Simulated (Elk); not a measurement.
# How HfS2 absorbs and reflects light, part 2 of 2

Wanted: where HfS2 starts to absorb, how strongly, and its refractive index.

Elk 11.2.3 (patched build); DFT, PBE, all-electron APW+lo, Dirac cores, scalar-relativistic bands, independent-particle optical response without local fields.

So far. Step 2 (Ground state): There is a gap, 1.20 eV on this mesh (points off the mesh can give less), so no carriers' term is needed.

## Step 3: Independent particles

With the density converged, the vertical transitions are summed over the zone.

This step: DFT, PBE, all-electron APW+lo, Dirac cores, scalar-relativistic bands, independent-particle optical response without local fields (Elk 11.2.3 (patched build)).

elk.in

```
tasks
  121

optcomp
  1 1
  3 3

xctype
  20

nempty
  14

lorbcnd
  .true.

rgkmax
  7.0

swidth
  0.0036749

wplot
  400 100 0
  0.0 0.80849

sppath
  './'

avec
  6.877968485784 0.000000000000 0.000000000000
  -3.438984242892 5.956495435118 0.000000000000
  0.000000000000 0.000000000000 11.443354598862

atoms
  2
  'Hf.in'
  1
  0.000000000000 0.000000000000 0.000000000000   0.000 0.000 0.000
  'S.in'
  2
  0.333333333333 0.666666666667 0.236047950000   0.000 0.000 0.000
  0.666666666667 0.333333333333 0.763952050000   0.000 0.000 0.000

ngridk
  10 10 5
```

On the command line:

```sh
> OMP_NUM_THREADS=4 elk
```

The log of the run:

```text
┌─────────────────────────────────┐
│ Elk code version 11.2.3 started │
└─────────────────────────────────┘

Info(readinput): the functional depends on the density's gradient
 muffin-tin radial points multiplied by    2.00000
 (not where nrmtscf is given)

┌────────────────────┐
│ Current task : 121 │
└────────────────────┘
Info(checkmt): changed muffin-tin radius of species 1 (Hf) from   2.8000 to   2.6615
Info(checkmt): changed muffin-tin radius of species 2 (S) from   2.2000 to   2.0912

Info(dielectric):
 dielectric tensor written to EPSILON_ij.OUT
 optical conductivity written to SIGMA_ij.OUT
 for components
  i = 1, j = 1
  i = 3, j = 3

┌──────────────────┐
│ Elk code stopped │
└──────────────────┘
```

Elapsed: 3.2 s, on 4 threads of Arm Neoverse V2, shared host; peak memory 0.04 GiB; 13 s of CPU time.

Read-outs, printed or worked out from the files:

* electronic dielectric constant ε∞, mean over x, y and z (by symmetry where fewer were run): 9.235
* main peak of Im epsilon, first axis: 2.482 eV
* centre of weight of the strongest loss peak in the window: 19.41 eV

The Im ε has structure finer than the step of the table below, so its rows give means over 0.5 eV, whole bins alone (the curve runs from 0 to 21.9 eV). Peaks (eV: height): E ∥ x 2.48: 22.3, 3.25: 10.5, 6.33: 9.79; E ∥ z 2.48: 5.97, 3.41: 5.06, 6.00: 8.59, 6.77: 7.53, 8.36: 7.52, 8.80: 8.66, 13.86: 2.79.

Values under the direct gap are tails of Lorentzian lines. Im ε against photon energy; means over each step:

```
photon energy (eV)   E ∥ x   E ∥ z
               0.5  0.0970  0.0403
               1.0   0.253   0.105
               1.5   0.712   0.322
               2.0    5.28    2.52
               2.5    19.2    4.74
               3.0    8.80    3.02
               3.5    7.07    4.06
               4.0    3.09    3.08
               4.5    4.25    3.21
               5.0    5.40    4.12
               5.5    8.44    5.45
               6.0    8.62    7.54
               6.5    8.92    6.42
               7.0    7.36    6.78
               7.5    5.30    6.52
               8.0    4.58    6.60
               8.5    4.37    7.27
               9.0    3.82    7.17
               9.5    3.59    4.71
              10.0    3.41    2.93
              10.5    2.83    2.45
              11.0    1.98    2.07
              11.5    1.52    1.78
              12.0    1.84    1.74
              12.5    1.82    1.81
              13.0    1.86    2.13
              13.5    1.83    2.19
              14.0    1.66    2.33
              14.5    1.31    1.49
              15.0    1.32    1.11
              15.5    1.12    1.06
              16.0   0.955   0.947
              16.5   0.622   0.586
              17.0   0.511   0.621
              17.5   0.505   0.594
              18.0   0.368   0.490
              18.5   0.298   0.390
              19.0   0.244   0.301
              19.5   0.234   0.271
              20.0   0.202   0.189
              20.5   0.161   0.191
              21.0   0.166   0.182
              21.5   0.158   0.169
```

The Re ε by photon energy:

```
photon energy (eV)     E ∥ x    E ∥ z
                 0      10.4     6.94
                 1      11.4     7.36
                 2      19.3     9.73
                 3      3.77     5.46
                 4      3.50     5.38
                 5      7.02     7.37
                 6      2.94     4.96
                 7    -0.650     2.85
                 8    -0.958     1.68
                 9     -1.05    -1.91
                10     -1.60    -2.36
                11     -1.49   -0.963
                12    -0.585   -0.438
                13    -0.407   -0.276
                14    -0.714    -1.11
                15    -0.589   -0.674
                16    -0.728   -0.844
                17    -0.360   -0.167
                18    -0.264   -0.267
                19  -0.00731  -0.0555
                20     0.115    0.124
                21     0.278    0.225
```

Table of refractive index n and extinction k by photon energy:

```
photon energy (eV)  n, E ∥ x  k, E ∥ x  n, E ∥ z  k, E ∥ z
                 0      3.22         0      2.63         0
                 1      3.38    0.0362      2.71    0.0186
                 2      4.43     0.568      3.16     0.490
                 3      2.39      1.40      2.39     0.501
                 4      2.00     0.723      2.37     0.504
                 5      2.83     0.995      2.84     0.849
                 6      2.48      1.79      2.73      1.57
                 7      1.81      1.98      2.22      1.44
                 8      1.35      1.66      2.08      1.63
                 9      1.19      1.57      1.58      2.10
                10      1.05      1.64     0.823      1.74
                11     0.677      1.40     0.767      1.25
                12     0.837      1.13     0.753      1.00
                13     0.894      1.10      1.01      1.13
                14     0.728      1.12     0.829      1.34
                15     0.636     0.997     0.539     0.982
                16     0.507     0.992     0.477      1.04
                17     0.361     0.700     0.506     0.650
                18     0.302     0.595     0.398     0.652
                19     0.333     0.344     0.347     0.419
                20     0.419     0.246     0.418     0.225
                21     0.549     0.154     0.508     0.182
```

The reflectivity at normal incidence has structure finer than the step of the table below, so its rows give means over 0.5 eV, whole bins alone (the curve runs from 0 to 21.9 eV). Peaks (eV: height): E ∥ x 2.70: 53.6, 3.52: 42.1, 7.26: 43.6, 10.89: 43.7, 14.36: 37.1, 16.45: 45.2, 18.04: 41.3; E ∥ z 6.05: 33.4, 9.85: 50.1, 11.28: 37.3, 11.88: 31.4, 14.63: 43.6, 16.12: 46.1, 18.10: 36.1.

Reflectivity at normal incidence against photon energy; means over each step:

```
photon energy (eV)  E ∥ x (%)  E ∥ z (%)
               0.5       28.2       20.5
               1.0       29.6       21.3
               1.5       32.8       23.4
               2.0       40.0       27.0
               2.5       50.6       26.2
               3.0       37.0       20.9
               3.5       35.7       23.1
               4.0       17.2       20.1
               4.5       22.3       21.1
               5.0       26.7       24.6
               5.5       33.2       27.0
               6.0       34.5       31.3
               6.5       38.6       28.2
               7.0       40.3       29.9
               7.5       39.3       30.3
               8.0       34.3       30.5
               8.5       33.7       34.4
               9.0       34.8       43.6
               9.5       32.0       47.3
              10.0       36.4       47.8
              10.5       37.6       38.9
              11.0       42.4       36.0
              11.5       29.9       30.3
              12.0       26.0       26.2
              12.5       24.1       20.1
              13.0       25.5       23.1
              13.5       26.7       22.1
              14.0       30.7       33.4
              14.5       31.3       41.7
              15.0       30.7       36.3
              15.5       35.0       33.7
              16.0       38.4       40.3
              16.5       43.9       42.5
              17.0       39.1       29.7
              17.5       36.2       31.9
              18.0       40.1       33.8
              18.5       35.7       33.2
              19.0       29.8       30.2
              19.5       23.2       27.5
              20.0       18.9       20.3
              20.5       13.3       13.0
              21.0       9.67       11.0
              21.5       7.60       7.87
```

Values under the direct gap are tails of Lorentzian lines. The loss function −Im 1/ε at q → 0 by energy loss; read off at these points:

```
energy loss (eV)    E ∥ x    E ∥ z
            0.00        0        0
            0.50   8.4e-4   8.0e-4
            1.00  0.00188  0.00186
            1.50  0.00359  0.00416
            2.00   0.0126   0.0297
            2.50   0.0375   0.0721
            3.00    0.115   0.0678
            3.50    0.127   0.0975
            4.00    0.141   0.0692
            4.50    0.102   0.0740
            5.00   0.0695   0.0621
            5.50   0.0789   0.0719
            6.00    0.102   0.0874
            6.50    0.119    0.120
            7.00    0.138    0.131
            7.50    0.174    0.130
            8.00    0.213    0.139
            8.50    0.239    0.153
            9.00    0.248    0.139
            9.50    0.248    0.160
           10.00    0.239    0.208
           10.50    0.300    0.320
           11.00    0.325    0.417
           11.50    0.568    0.545
           12.00    0.481    0.610
           12.50    0.512    0.558
           13.00    0.488    0.432
           13.50    0.501    0.442
           14.00    0.516    0.360
           14.50    0.704    0.400
           15.00    0.649    0.672
           15.50    0.640    0.719
           16.00    0.652    0.585
           16.50    0.868    0.916
           17.00     1.31     1.43
           17.50     1.47     1.40
           18.00     1.81     1.52
           18.50     2.93     2.08
           19.00     4.36     3.31
           19.50     4.07     3.42
           19.75     3.76     5.02
           20.00     3.70     3.71
           20.50     2.22     2.40
           21.00     1.60     2.18
           21.50     1.29     1.38
```

At chosen wavelengths:

```
wavelength (nm)   n x    k x  R (%) x   1/α x   n z    k z  R (%) z   1/α z
           1550  3.32  0.026     28.8  4.7 µm  2.68  0.013     20.9  9.3 µm
            800  3.70  0.098     33.1  647 nm  2.89  0.056     23.6  1.1 µm
            633  4.36  0.447     39.7  112 nm  3.19  0.406     28.0  124 nm
            532  4.86  1.715     47.9   25 nm  3.06  0.705     28.0   60 nm
            450  2.33  2.904     52.2   12 nm  2.51  0.806     22.6   44 nm
            365  2.26  2.106     40.0   14 nm  2.73  0.901     25.8   32 nm
            193  2.18  2.049     39.1  7.5 nm  2.29  1.327     27.2   12 nm
```

Below the direct gap, k and the depth come from the tails of the Lorentzian lines, not from transitions.

Rows near the edge hang on the gap, which this functional as a rule makes too small, and phonon-assisted absorption is left out.

## Step 4: Summary of results

| Item | Value |
| --- | --- |
| electronic dielectric constant ε∞, mean over x, y and z (by symmetry where fewer were run) (independent particles) | 9.23 |
| main peak of Im epsilon, first axis | 2.48 eV |
| centre of weight of the strongest loss peak in the window, first axis | 19.4 eV |

**Reading.** At this level (PBE, independent particles) HfS2 has a mean ε∞ = 9.23 and n = 3.32 at 1550 nm (E ∥ x), and Im ε peaks at 2.5 eV (E ∥ x). On the mesh the gap is 1.20 eV and the least direct gap 1.95 eV, so on this mesh the band edges lie at different points. Distinct maxima of Im ε, read by a parabola through the highest points, lie at 2.48 eV (22), 3.22 eV (11), 5.56 eV (9.3) and 6.30 eV (9.8) for E ∥ x. The static values by axis are 10.38 (x), 6.94 (z). Excitons and phonon-assisted transitions are missing, and so are local fields; PBE gaps are as a rule too small, which pulls the onset down and ε∞ up. Spin-orbit coupling is left out although heavy atoms are present. The sum runs over mesh points, so small or evenly spaced maxima can still be ripples of the mesh. The mesh misses the corner K of the hexagonal zone, so gaps read from it can be too wide where band edges lie there.

[Machine, clock and banner lines and Python warnings are left out of the logs.]

[Logs are printed without paths, hosts, clocks, repeated set-up lines and the standing remarks that a program may print on its own settings, such as how far it seeks lower states.]

[Hosts, paths, dates, database ids (printed as entryN), source tags and the programs' standing remarks are cut or masked in the printed files.]
